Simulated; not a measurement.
# BP (F-43m): modes against uniaxial strain along [001], part 3 of 3

Wanted: the shifts of the zone-centre modes of BP (F-43m) with strain.

DFT PBE, scalar-relativistic, plane waves, PAW; PAW set soft_1.

So far, highest optical mode at the zone centre (no LO-TO term) (cm⁻¹): step 4 (zone-centre response at rest) 800; step 6 (strain 4 %) 778.

## 8. Zone-centre modes of the member: uniaxial strain of -4 % along [001]

The zone-centre modes follow for uniaxial strain of -4 % along [001], with the response to a field.

Input file input.yaml:

```yaml
crystal:
  lattice:
    - [0.0, 2.2926159944, 2.1831412483]
    - [2.2926159944, 0.0, 2.1831412483]
    - [2.2926159944, 2.2926159944, 0.0]
  atoms:
    - { symbol: B, position: [0.0, 0.0, 0.0] }
    - { symbol: P, position: [0.75, 0.75, 0.75] }
kpoints:
  mp_grid: { grid: [12, 12, 12] }
hamiltonian:
  xc: pbe
  pseudopotentials: { kind: paw, paw: { folder: soft_1 } }
scf:
  occupations: { method: fixed }
output:
  eigenvalues: true
phonons:
  method: dfpt
  dielectric: true
  rigid_motions: translations
```

On the command line:

```console
dft run input.yaml --threads 4 --pin off --max-ram 10240MiB --backend cpu --events-out ev --progress --plain --runs-dir out
```

Numbers of over 12 decimals in the logs are rounded to 6 here.

What it wrote:

```text
[...]
Crystal: 2 atoms, lattice volume = 22.950 Å³
Basis set: ecut = 420 eV, 443 PW (Γ), exchange–correlation on 48×48×48 points (8 copies of the dense FFT grid, shifted against one another)
Bands: 8, of which v1, the nominal top of the filled ones, is band 4 counted from 1 (3 counted from 0)
Symmetry: 8 space group operations
k-points: 868 of 1728 (irreducible under 1 space group operation, time reversal used)
[...]
optical modes at Γ + LO–TO along q̂ = [1.0000, 0.0000, 0.0000]:
      ω (cm⁻¹)  modes    IR ((D/Å)²/amu)
[...]
optical modes at Γ + LO–TO along q̂ = [0.0000, 1.0000, 0.0000]:
      ω (cm⁻¹)  modes    IR ((D/Å)²/amu)
[...]
818.94      1             1.0340
        821.24      1             0.8761
  optical modes at Γ + LO–TO along q̂ = [0.0000, 0.0000, 1.0000]:
      ω (cm⁻¹)  modes    IR ((D/Å)²/amu)
        815.98      2             1.7523
        825.64      1             1.0340
[key lines of the parts left out:]
SCF converged after 8 iterations
Free energy (F): -912.411327 eV
Fermi energy:    9.798766 eV
```

Run time: 27 s. Hardware: 4 threads of Arm Neoverse V2, shared host; peak memory 0.97 GiB.

This step gave:

```
sum-rule residual before enforcement                    : 2.80e-5 eV/Å²
miss of the charge sum rule                             : 1.64e-4 e
estimated error of the dielectric tensor                : 0.02609
estimated error of the Born charges                     : 0.005522 e
highest optical mode at the zone centre (no LO-TO term) : 818.9 cm⁻¹
lowest optical zone-centre mode                         : 816.0 cm⁻¹
mean high-frequency dielectric constant                 : 9.204
largest Born charge (third of the trace)                : -0.5675 e
mean static dielectric constant                         : 9.333
top of the zone-centre spectrum with the field          : 825.6 cm⁻¹
```

Without the LO-TO term. Patterns of degenerate modes are one choice out of their space. Modes at Γ, with each element's share of the kinetic energy:

```csv
mode,frequency (cm⁻¹),symmetry,B %,P %
1,0.0,acoustic,26,74
2,0.0,acoustic,26,74
3,0.0,acoustic,26,74
4,816.0,E,74,26
5,816.0,E,74,26
6,818.9,B2,74,26
```

Transverse modes. Lines of the infrared spectrum (strongest = 100):

```csv
position (cm⁻¹),label,relative intensity
816,E,100
819,B2,59
```

Without the LO-TO term the lowest optical mode is real, 816 cm⁻¹, and the highest lies at 818.9 cm⁻¹.

Between step 4 and this run (strain -4 %) the value for the highest optical mode at the zone centre (no LO-TO term) moves from 800 cm⁻¹ to 819 cm⁻¹ (+2 %).

## 9. All members side by side

The members are set side by side, also those not shown above.

Stress is positive in compression; energies are extrapolated to zero smearing, and E0 is that at rest; the axis is the direction of the strain; the edges not held and the atoms are relaxed in each cell. State of the crystal along the series:

```csv
strain (%),stress along the axis (GPa),free strain along [100] (%),free strain along [010] (%),E - E0 (meV/atom),gap on mesh (eV),ε∞ along the axis,"ε∞ across the axis, mean",ε0 along the axis,"ε0 across the axis, mean","largest Born charge in size, a third of the trace (e)","top mode with the field, highest of q along x, y and z (cm⁻¹)"
-4,12.39,0.814,0.814,18.49,0.4871,8.718,9.446,8.861,9.569,0.5675,825.6
-3,9.34,0.591,0.591,10.4,0.6812,8.816,9.362,8.949,9.479,0.5508,821.1
-2,6.251,0.3812,0.3812,4.626,0.873,8.922,9.286,9.044,9.397,0.5329,815.9
-1,3.137,0.1845,0.1845,1.159,1.062,9.036,9.218,9.147,9.324,0.5137,810.2
0,0.007948,0,0,0,1.249,9.158,9.158,9.257,9.257,0.4932,803.9
1,-3.132,-0.1688,-0.1688,1.147,1.171,9.286,9.104,9.374,9.197,0.4716,798.7
2,-6.266,-0.3276,-0.3276,4.581,1.096,9.422,9.056,9.498,9.143,0.4487,793.1
3,-9.388,-0.4742,-0.4742,10.28,1.023,9.565,9.014,9.63,9.094,0.4248,787.4
4,-12.49,-0.6088,-0.6088,18.22,0.9517,9.715,8.977,9.769,9.052,0.3999,781.3
```

Without the LO-TO term; optical modes are counted from below at rest and tracked from member to member by their patterns, and modes that stay within 0.3 cm⁻¹ of each other stand once; labels, where given, are those at rest; the edges not held and the atoms are relaxed in each cell. Optical modes along the series:

```csv
strain (%),"optical mode 1 T2, singlet (cm⁻¹)","optical mode 2 T2, doublet (cm⁻¹)"
-4,818.9,816
-3,815,812.4
-2,810.4,808.5
-1,805.3,804.2
0,799.6,799.6
1,793.3,794.6
2,786.5,789.4
3,779.2,783.9
4,771.3,778.1
```

Value and slope at zero strain of a cubic (a lower polynomial where under five rows exist) through the rows within 2 % of rest. Slopes at rest:

```csv
mode,frequency (cm⁻¹),shift per percent of strain (cm⁻¹),shift per GPa of compressive stress (cm⁻¹)
"optical mode 1 T2, singlet",799.6,-5.98,1.91
"optical mode 2 T2, doublet",799.6,-4.81,1.53
```

## 10. Outcome

```
members                                                          : 9
highest optical mode at the zone centre (no LO-TO term), at rest : 799.6 cm⁻¹
Young’s modulus along [001]                                      : 314 GPa
optical mode 1 T2, singlet, shift per percent                    : -5.98 cm⁻¹
optical mode 2 T2, doublet, shift per percent                    : -4.81 cm⁻¹
```

The stress changes by 3.14 GPa for each percent, a Young’s modulus of 314 GPa along [001]. For each percent the free edge responds with -0.18 %. The strain lowers the symmetry: the level at 799.6 cm⁻¹ splits, into 818.9 and 816.0 cm⁻¹ at -4 %. The fastest shift in the table of slopes is -6.0 cm⁻¹ for each percent (optical mode 1 T2, singlet), or 1.9 cm⁻¹ for each GPa of compressive stress. For small strain, the measured shift of a line that Raman or infrared light can see, divided by its slope, estimates the stress, if the state of stress is of this kind. For infrared-active modes these slopes hold for the transverse lines; longitudinal ones carry the field and shift otherwise. These are harmonic frequencies at zero temperature: anharmonic shifts, linewidths and thermal expansion are left out. Only the zone centre was solved, so an instability at another wavevector cannot show here.

[Logs are printed without paths, hosts, clocks, repeated set-up lines and the standing remarks that a program may print on its own settings, such as how far it seeks lower states.]

[Hosts, paths, dates, database ids (printed as entryN), source tags and the programs' standing remarks are cut or masked in the printed files.]
